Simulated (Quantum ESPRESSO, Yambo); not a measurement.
# CaF2 (Fluorite): Bethe-Salpeter spectra with Yambo, part 3 of 4

Aim: the absorption spectrum of CaF2 (Fluorite) with electron-hole interaction, and what each part of the kernel does.

Quantum ESPRESSO 7.5 and Yambo 5.3.0; PBE and many-body steps on it, plane waves. Known limits of the many-body steps: not at the basis limit; coarse k mesh; bindings not settled in the k mesh.

So far. Step 8 (Triplet (no exchange term)): The lowest triplet lies at 8.866 eV; without spin-orbit coupling triplets are dark, so no spectrum is read. Step 9 (Empty states on the mesh, 6×6×6 mesh, 21 bands): On this mesh the gap is 7.332 eV.

**11. k mesh (6×6×6)**

This step: Bethe-Salpeter equation on PBE with a scissors shift, plane waves, norm-conserving pseudopotentials.

bse6.in

```
optics
bss
bse
em1s
dipoles
rim_cut
RandQpts= 1000000
RandGvec= 1 RL
Chimod= "HARTREE"
BSKmod= "SEX"
BSEmod= "resonant"
BSSmod= "d"
BSENGexx= 20 Ry
BSENGBlk= 4 Ry
% BSEQptR
 1 | 1 |
%
% BSEBands
 7 | 14 |
%
% BEnRange
 0 | 13 | eV
%
% BDmRange
 0.1 | 0.1 | eV
%
BEnSteps= 131
% BLongDir
 1 | 0 | 0 |
%
% BndsRnXs
 2 | 21 |
%
NGsBlkXs= 4 Ry
% LongDrXs
 1 | 1 | 1 |
%
% KfnQP_E
 2.966 | 1.0 | 1.0 |
%
WRbsWF
FFTGvecs= 32 Ry
```

The run is started by

```sh
OMP_NUM_THREADS=1 mpirun -n 8 yambo -F bse6.in -J bse6 -C bse6 > bse6.log
```

The program printed:

```text
 Yambo, version 5.3.0

 [02] CORE Variables Setup
 =========================

  [... cell, symmetries and grids as in the set-up ...]

  [02.05] Energies & Occupations
  ==============================

  [X] === General ===
  [X] Electronic Temperature                        :  0.000000  0.000000 [eV K]
  [X] Bosonic    Temperature                        :  0.000000  0.000000 [eV K]
  [X] Finite Temperature mode                       : no
  [X] El. density                                   :  0.58914E+24 [cm-3]
  [X] Fermi Level                                   :  3.395673 [eV]

  [X] === Gaps and Widths ===
  [X] Conduction Band Min                           :  7.332258 [eV]
  [X] Valence Band Max                              :  0.000000 [eV]
  [X] Filled Bands                                  :  12
  [X] Empty Bands                                   :  13  21
  [X] Direct Gap                                    :  7.585010 [eV]
  [X] Direct Gap localized at k                     :  1
  [X] Indirect Gap                                  :  7.332258 [eV]
  [X] Indirect Gap between kpts                     :  13   1
  [X] Last valence band width                       :  0.829784 [eV]
  [X] 1st conduction band width                     :  2.070360 [eV]

 [03] Transferred momenta grid and indexing
 ==========================================

 [BZ sampling] Q-grid is User defined and/or read from the database

 IBZ Q-points                                      :  16
 BZ  Q-points                                      :  216

 K/Q-points units:
 rlu = crystal or reduced units; cc = cartesian coordinates; iku = interal k-units

 Q [ 1]         [rlu]:  0.000000  0.000000  0.000000
 Q [ 2]         [rlu]:  0.65164E-17  0.65164E-17  0.16667
[...]
X band range                                     :   2  21
  X e/h energy range                               : -1.000000 -1.000000 [eV]
  X Time ordering                                  : T
  X Hxc Kernel                                     : HARTREE
  X Drude frequency                                :  0.000000  0.000000
  X poles                                          :  100.0000 [o/o]
  RL vectors in the sum                            :   893
  [r,Vnl] included                                 : yes
  Field direction                                  :  0.577350E-5  0.577350E-5  0.577350E-5
  BZ energy Double Grid                            : no
  BZ energy DbGd points                            : 0
  BZ Q point size factor                           : -1.000000
  X Optical Averaged directions                    : none

 [08] Bethe Salpeter Equation driver
 ===================================

  [08.01] Bethe Salpeter Equation @q1
  ===================================

   [08.01.01] Transition pre-analysis @q1
   ======================================

   [08.01.02] Transition Groups build-up @q1
   =========================================

   [BSK] Transition groups (total):   64
   [BSK] Size (resonant):  2592
   [BSK]         (total):  2592
   [BSK] N. of matrices :  1

   [08.01.03] Loading Dipoles @q1
   ==============================

   [08.01.04] Independent Particles properties @q1
   ===============================================

   ==========================================================

   [BSE] Exchange components :   459
   [BSE] Correlation components :    51   331

    [08.01.05.01] Screened interaction header I/O
    =============================================

    [08.01.05.02] Main kernel loop
    ==============================

    [08.01.05.03] Wave-Function Phases
    ==================================

    [BSE] WF phases found       :  30.22461 [o/o]

   [08.01.06] BSE solver(s) @q1
   ============================

   [SLK-Digonalization]  Pools        :  2
   [SLK-Digonalization]  BLACS grid   :  2  2

   [08.01.07] Diago Solver @q1
   ===========================

 [11] Game Over & Game summary
```

Numbers from this step:

```yaml
transitions_in_the_window: 2592
direct_gap_of_the_transition_levels: 10.55 eV
lowest_state: 9.105 eV
first_strong_exciton_over_a_fiftieth_of_the_strongest_listed: 9.341 eV
binding_of_the_lowest_state_below_the_direct_gap: 1.446 eV
coulomb_term_of_one_mesh_cell: 0.9946 eV
```

The binding is 1.5 times the screened Coulomb term of one mesh cell (0.99 eV), so it is not shown settled.

The lowest state lies at 9.105 eV, 1.446 eV under the direct gap.

The ε₂ has structure finer than the step of the table below, so its rows give means over 0.25 eV, whole bins alone (the curve runs from 0 to 13 eV). Peaks (eV: height): BSE 9.300: 2.52, 10.000: 3.76, 10.800: 2.00; no electron-hole interaction 11.400: 1.34, 12.900: 3.46.

Field along x; broadening 0.1 eV; transition window only. Limits: finite bands, cutoff and mesh; exciton not shown settled in the k mesh. The ε₂ by photon energy; means over each step:

| photon energy (eV) | BSE | no electron-hole interaction |
| --- | --- | --- |
| 0.25 | 0.00141 | 9.2e-4 |
| 0.50 | 0.00148 | 9.6e-4 |
| 0.75 | 0.00156 | 1.0e-3 |
| 1.00 | 0.00164 | 0.00104 |
| 1.25 | 0.00173 | 0.00109 |
| 1.50 | 0.00183 | 0.00113 |
| 1.75 | 0.00194 | 0.00119 |
| 2.00 | 0.00206 | 0.00124 |
| 2.25 | 0.00219 | 0.00130 |
| 2.50 | 0.00234 | 0.00137 |
| 2.75 | 0.00250 | 0.00144 |
| 3.00 | 0.00267 | 0.00151 |
| 3.25 | 0.00287 | 0.00159 |
| 3.50 | 0.00308 | 0.00168 |
| 3.75 | 0.00333 | 0.00178 |
| 4.00 | 0.00360 | 0.00188 |
| 4.25 | 0.00391 | 0.00199 |
| 4.50 | 0.00426 | 0.00212 |
| 4.75 | 0.00466 | 0.00225 |
| 5.00 | 0.00513 | 0.00240 |
| 5.25 | 0.00566 | 0.00257 |
| 5.50 | 0.00630 | 0.00275 |
| 5.75 | 0.00704 | 0.00296 |
| 6.00 | 0.00793 | 0.00319 |
| 6.25 | 0.00901 | 0.00345 |
| 6.50 | 0.0103 | 0.00374 |
| 6.75 | 0.0120 | 0.00407 |
| 7.00 | 0.0141 | 0.00445 |
| 7.25 | 0.0169 | 0.00488 |
| 7.50 | 0.0206 | 0.00539 |
| 7.75 | 0.0259 | 0.00598 |
| 8.00 | 0.0338 | 0.00668 |
| 8.25 | 0.0465 | 0.00753 |
| 8.50 | 0.0700 | 0.00855 |
| 8.75 | 0.124 | 0.00983 |
| 9.00 | 0.337 | 0.0115 |
| 9.25 | 1.65 | 0.0136 |
| 9.50 | 1.26 | 0.0165 |
| 9.75 | 0.848 | 0.0209 |
| 10.00 | 2.79 | 0.0288 |
| 10.25 | 1.29 | 0.0514 |
| 10.50 | 1.15 | 0.146 |
| 10.75 | 1.82 | 0.118 |
| 11.00 | 1.60 | 0.174 |
| 11.25 | 1.55 | 0.764 |
| 11.50 | 0.936 | 0.894 |
| 11.75 | 0.635 | 0.420 |
| 12.00 | 0.462 | 0.564 |
| 12.25 | 0.336 | 0.944 |
| 12.50 | 0.250 | 1.31 |
| 12.75 | 0.269 | 2.39 |

The window of bands is narrower than in the first exciton run, so this row is not like for like with it.

The program warns that the window of bands cuts a degenerate level, which breaks the symmetry of states and spectrum.

**12. Triplet (no exchange term)**

bse7.in, as its differences from bse6.in of step 11:

```diff
@@ -12,3 +12,3 @@
 BSSmod= "d"
-BSENGexx= 20 Ry
+BSENGexx= 1 RL
 BSENGBlk= 4 Ry
```

The run is started by

```sh
OMP_NUM_THREADS=1 mpirun -n 8 yambo -F bse7.in -J bse7,bse6_W -C bse7 > bse7.log
```

The program printed:

```text
 Yambo, version 5.3.0

 [02] CORE Variables Setup
 =========================

  [... cell, symmetries and grids as in the set-up ...]

  [02.05] Energies & Occupations
  ==============================

  [X] === General ===
  [X] Electronic Temperature                        :  0.000000  0.000000 [eV K]
  [X] Bosonic    Temperature                        :  0.000000  0.000000 [eV K]
  [X] Finite Temperature mode                       : no
  [X] El. density                                   :  0.58914E+24 [cm-3]
[...]
=========================================

  [WARNING] [r,Vnl^pseudo] included in position and velocity dipoles.

  [WARNING] In case H contains other non local terms, these are neglected

 [07] Static Dielectric Matrix
 =============================

    [08.01.05.02] Main kernel loop
    ==============================

    [08.01.05.03] Wave-Function Phases
    ==================================

    [BSE] WF phases found       :  30.22461 [o/o]

   [08.01.06] BSE solver(s) @q1
   ============================

   [SLK-Digonalization]  Pools        :  2
   [SLK-Digonalization]  BLACS grid   :  2  2

   [08.01.07] Diago Solver @q1
   ===========================

 [11] Game Over & Game summary
```

The lowest triplet lies at 9.014 eV; without spin-orbit coupling triplets are dark, so no spectrum is read.

The program warns that the window of bands cuts a degenerate level, which breaks the symmetry of states and spectrum.

**13. Empty states on the mesh, 8×8×8 mesh, 21 bands**

This step: Quantum ESPRESSO 7.5; DFT, PBE, plane waves, norm-conserving pseudopotentials.

pw.in

```
&control
  calculation = 'nscf'
  prefix = 'x'
  outdir = 'o'
  pseudo_dir = 'pseudo'
/
&system
  ibrav = 0
  nat = 3
  ntyp = 2
  ecutwfc = 72.0
  nbnd = 21
  force_symmorphic = .true.
/
&electrons
  conv_thr = 1e-9
  electron_maxstep = 80
  diago_full_acc = .true.
  diago_thr_init = 5e-6
/
ATOMIC_SPECIES
  Ca 40.078 Ca.upf
  F 18.998 F.upf
CELL_PARAMETERS angstrom
  0.0000000000 2.7310000000 2.7310000000
  2.7310000000 0.0000000000 2.7310000000
  2.7310000000 2.7310000000 -0.0000000000
ATOMIC_POSITIONS crystal
  Ca 0.0000000000 0.0000000000 0.0000000000
  F 0.2500000000 0.2500000000 0.2500000000
  F 0.7500000000 0.7500000000 0.7500000000
K_POINTS automatic
  8 8 8 0 0 0
```

The run is started by

```sh
OMP_NUM_THREADS=1 mpirun -n 8 pw.x -nk 4 -in pw.in > pw.out
```

The program printed:

```text
[banner, memory and clock lines left out]
Program PWSCF v.7.5 starts

     Atomic positions and unit cell read from directory:
     o/x.save/

     Message from routine setup:
     using ibrav=0 with symmetry is DISCOURAGED, use correct ibrav instead

     bravais-lattice index     =            0
     lattice parameter (alat)  =       7.2985  a.u.
     unit-cell volume          =     274.9107 (a.u.)^3
     number of atoms/cell      =            3
     number of atomic types    =            2
     number of electrons       =        24.00
[...]
-32.6307 -16.5007 -15.7287 -13.5725 -13.5725 -13.4965   1.3744   1.3744
     1.4306   2.9640   3.0719   3.0719  11.1252  12.6177  12.6177  14.4796
    14.5877  14.5877  19.6734  20.7131  20.7131

          k = 0.1768 0.1768-0.1768 (  2842 PWs)   bands (ev):

   -32.6190 -16.5706 -15.8567 -13.5871 -13.5871 -13.3209   1.5574   1.5574
     1.7289   2.5891   2.8912   2.8912  12.0244  12.6939  12.6939  14.2475
    14.4930  14.4930  18.3987  21.5971  21.5971

          k = 0.2652 0.2652-0.2652 (  2839 PWs)   bands (ev):

     [... further k-points ...]

     highest occupied, lowest unoccupied level (ev):     3.3957   10.7279

     XML data file, pseudopotentials, collected wavefunctions
```

Run time: 2.4 s. Hardware: 8 MPI ranks; peak memory 0.36 GiB; 16 s of CPU time.

This step gave:

| Item | Value |
| --- | --- |
| gap | 7.332 eV |
| k of the valence top | 0, -0.5, -0.5 |
| k of the conduction bottom | 0, 0, 0 |
| least direct gap | 7.585 eV |
| k points computed | 29 |
| lowest point of the top converged band, above the valence top | 15.73 eV |

On this mesh the gap is 7.332 eV.

**14. Conversion and set-up**

This step: Yambo 5.3.0; conversion and set-up on PBE, plane waves, norm-conserving pseudopotentials.

The run is started by

```sh
(cd o/x.save; p2y > p2y.log; mv SAVE ../..); yambo > setup.log
```

The program printed:

```text
 Yambo, version 5.3.0

 [02] CORE Variables Setup
 =========================

  [02.01] Unit cells
  ==================

  Cell kind             :  FCC
  Atoms in the cell     :  Ca  F
  number of Ca atoms    :  1
  number of F  atoms    :  2

  List of atomic masses
  Mass of Ca    :  40.07800
  Mass of F     :  18.99800

  List of atomic coordinates    : [cc]
  Ca1       :  0.000000  0.000000  0.000000  order 1
  F1       :  2.580421  2.580421  2.580421  order 2
  F2       :  7.741263  7.741263  7.741263  order 3

  Alat factors          :  5.160842  5.160842  5.160842 [a.u.]
[...]
Q [ 1]         [rlu]:  0.000000  0.000000  0.000000
 Q [ 2]         [rlu]:  0.22866E-17  0.22866E-17  0.12500
 Q [ 3]         [rlu]:  0.45732E-17  0.45732E-17  0.25000
[...]
Q [ 8]         [rlu]:  0.45732E-17  0.12500      0.37500
 Q [ 9]         [rlu]: -0.10493E-16  0.12500      0.50000
 Q [10]         [rlu]: -0.91463E-17  0.12500     -0.37500
     [... 17 further rows ...]
 Q [28]         [rlu]:  0.125000 -0.500000 -0.375000
 Q [29]         [rlu]:  0.250000 -0.500000 -0.250000

  [03.01] X indexes
  =================

   [03.01.01] Sigma indexes
   ========================

 [06] Game Over & Game summary
```

**15. k mesh (8×8×8)**

This step: Bethe-Salpeter equation on PBE with a scissors shift, plane waves, norm-conserving pseudopotentials.

bse9.in, as its differences from bse7.in of step 12:

```diff
@@ -12,3 +12,3 @@
 BSSmod= "d"
-BSENGexx= 1 RL
+BSENGexx= 20 Ry
 BSENGBlk= 4 Ry
@@ -18,3 +18,3 @@
 % BSEBands
- 7 | 14 |
+ 7 | 13 |
 %
```

The run is started by

```sh
OMP_NUM_THREADS=1 mpirun -n 8 yambo -F bse9.in -J bse9 -C bse9 > bse9.log
```

The program printed:

```text
 Yambo, version 5.3.0

 [02] CORE Variables Setup
 =========================

  [... cell, symmetries and grids as in the set-up ...]

  [02.05] Energies & Occupations
  ==============================

  [X] === General ===
  [X] Electronic Temperature                        :  0.000000  0.000000 [eV K]
  [X] Bosonic    Temperature                        :  0.000000  0.000000 [eV K]
  [X] Finite Temperature mode                       : no
  [X] El. density                                   :  0.58914E+24 [cm-3]
[...]
==========================================================

   [BSE] Exchange components :   459
   [BSE] Correlation components :    51   331

    [08.01.05.01] Screened interaction header I/O
    =============================================

    [08.01.05.02] Main kernel loop
    ==============================

    [08.01.05.03] Wave-Function Phases
    ==================================

    [BSE] WF phases found       :  38.88547 [o/o]

   [08.01.06] BSE solver(s) @q1
   ============================

   [SLK-Digonalization]  Pools        :  2
   [SLK-Digonalization]  BLACS grid   :  2  2

   [08.01.07] Diago Solver @q1
   ===========================

 [11] Game Over & Game summary
```

Numbers from this step:

```
transitions in the window                                      : 3072
direct gap of the transition levels                            : 10.55 eV
lowest state                                                   : 9.228 eV
first strong exciton (over a fiftieth of the strongest listed) : 9.374 eV
binding of the lowest state below the direct gap               : 1.323 eV
Coulomb term of one mesh cell                                  : 0.7454 eV
```

The binding is 1.8 times the screened Coulomb term of one mesh cell (0.75 eV), so it is not shown settled.

The lowest state lies at 9.228 eV, 1.323 eV under the direct gap.

The ε₂ has structure finer than the step of the table below, so its rows give means over 0.5 eV, whole bins alone (the curve runs from 0 to 13 eV). Peaks (eV: height): BSE 9.40: 2.78, 10.20: 2.19, 10.80: 1.36; no electron-hole interaction 11.10: 0.707, 11.80: 1.02, 12.70: 1.16.

Field along x; broadening 0.1 eV; transition window only. Limits: finite bands, cutoff and mesh; exciton not shown settled in the k mesh. Table of ε₂ by photon energy; means over each step:

| photon energy (eV) | BSE | no electron-hole interaction |
| --- | --- | --- |
| 0.5 | 9.2e-4 | 5.9e-4 |
| 1.0 | 0.00102 | 6.5e-4 |
| 1.5 | 0.00114 | 7.1e-4 |
| 2.0 | 0.00129 | 7.8e-4 |
| 2.5 | 0.00147 | 8.6e-4 |
| 3.0 | 0.00168 | 9.5e-4 |
| 3.5 | 0.00195 | 0.00106 |
| 4.0 | 0.00229 | 0.00119 |
| 4.5 | 0.00273 | 0.00135 |
| 5.0 | 0.00330 | 0.00154 |
| 5.5 | 0.00409 | 0.00177 |
| 6.0 | 0.00521 | 0.00207 |
| 6.5 | 0.00689 | 0.00245 |
| 7.0 | 0.00959 | 0.00294 |
| 7.5 | 0.0144 | 0.00361 |
| 8.0 | 0.0246 | 0.00455 |
| 8.5 | 0.0555 | 0.00595 |
| 9.0 | 0.376 | 0.00820 |
| 9.5 | 1.31 | 0.0124 |
| 10.0 | 1.02 | 0.0231 |
| 10.5 | 0.916 | 0.0885 |
| 11.0 | 0.662 | 0.442 |
| 11.5 | 0.385 | 0.452 |
| 12.0 | 0.358 | 0.727 |
| 12.5 | 0.122 | 0.821 |

The window of bands is narrower than in the first exciton run, so this row is not like for like with it.

**16. Triplet (no exchange term)**

bse10.in, as its differences from bse9.in of step 15:

```diff
@@ -12,3 +12,3 @@
 BSSmod= "d"
-BSENGexx= 20 Ry
+BSENGexx= 1 RL
 BSENGBlk= 4 Ry
```

The run is started by

```sh
OMP_NUM_THREADS=1 mpirun -n 8 yambo -F bse10.in -J bse10,bse9_W -C bse10 > bse10.log
```

The program printed:

```text
 Yambo, version 5.3.0

 [02] CORE Variables Setup
 =========================

  [... cell, symmetries and grids as in the set-up ...]

  [02.05] Energies & Occupations
  ==============================

  [X] === General ===
  [X] Electronic Temperature                        :  0.000000  0.000000 [eV K]
  [X] Bosonic    Temperature                        :  0.000000  0.000000 [eV K]
  [X] Finite Temperature mode                       : no
  [X] El. density                                   :  0.58914E+24 [cm-3]
[...]
=========================================

  [WARNING] [r,Vnl^pseudo] included in position and velocity dipoles.

  [WARNING] In case H contains other non local terms, these are neglected

 [07] Static Dielectric Matrix
 =============================

    [08.01.05.02] Main kernel loop
    ==============================

    [08.01.05.03] Wave-Function Phases
    ==================================

    [BSE] WF phases found       :  38.88547 [o/o]

   [08.01.06] BSE solver(s) @q1
   ============================

   [SLK-Digonalization]  Pools        :  2
   [SLK-Digonalization]  BLACS grid   :  2  2

   [08.01.07] Diago Solver @q1
   ===========================

 [11] Game Over & Game summary
```

The lowest triplet lies at 9.142 eV; without spin-orbit coupling triplets are dark, so no spectrum is read.

The program warns that the window of bands cuts a degenerate level, which breaks the symmetry of states and spectrum.

**17. Empty states on the mesh, 10×10×10 mesh, 21 bands**

This step: Quantum ESPRESSO 7.5; DFT, PBE, plane waves, norm-conserving pseudopotentials.

Changes to pw.in since step 13:

```diff
@@ -32,2 +32,2 @@
 K_POINTS automatic
-  8 8 8 0 0 0
+  10 10 10 0 0 0
```

The run is started by

```sh
OMP_NUM_THREADS=1 mpirun -n 8 pw.x -nk 4 -in pw.in > pw.out
```

The program printed:

```text
[banner, memory and clock lines left out]
Program PWSCF v.7.5 starts

     Atomic positions and unit cell read from directory:
     o/x.save/

     Message from routine setup:
     using ibrav=0 with symmetry is DISCOURAGED, use correct ibrav instead

     bravais-lattice index     =            0
     lattice parameter (alat)  =       7.2985  a.u.
     unit-cell volume          =     274.9107 (a.u.)^3
     number of atoms/cell      =            3
     number of atomic types    =            2
     number of electrons       =        24.00
[...]
-32.6323 -16.4873 -15.7139 -13.5704 -13.5704 -13.5210   1.3499   1.3499
     1.3869   3.0245   3.0967   3.0967  10.9886  12.6066  12.6066  14.5278
    14.6013  14.6013  19.9001  20.5958  20.5958

          k = 0.1414 0.1414-0.1414 (  2809 PWs)   bands (ev):

   -32.6241 -16.5450 -15.7955 -13.5808 -13.5808 -13.3985   1.4744   1.4744
     1.6001   2.7446   2.9725   2.9725  11.6427  12.6608  12.6608  14.3250
    14.5344  14.5344  18.9083  21.1938  21.1938

          k = 0.2121 0.2121-0.2121 (  2839 PWs)   bands (ev):

     [... further k-points ...]

     highest occupied, lowest unoccupied level (ev):     3.3957   10.7279

     XML data file, pseudopotentials, collected wavefunctions
```

Wall time 3 s (8 MPI ranks); peak memory 0.36 GiB.

Numbers from this step:

```yaml
gap: 7.332 eV
k_of_the_valence_top: 0, -0.5, -0.5
k_of_the_conduction_bottom: 0, 0, 0
least_direct_gap: 7.585 eV
k_points_computed: 47
lowest_point_of_the_top_converged_band_above_the_valence_top: 16.29 eV
```

On this mesh the gap is 7.332 eV.

(Part 3 of 4 ends here.)

[Paths, hosts, dates, memory and timing lines, banners, echoed tables and standing remarks are left out of the program output.]

[Logs are printed without paths, hosts, clocks, repeated set-up lines and the standing remarks that a program may print on its own settings, such as how far it seeks lower states.]

[Runs of the session that timed out or met a known fault of the program may be left out.]

[Hosts, paths, dates, database ids (printed as entryN), source tags and the programs' standing remarks are cut or masked in the printed files.]
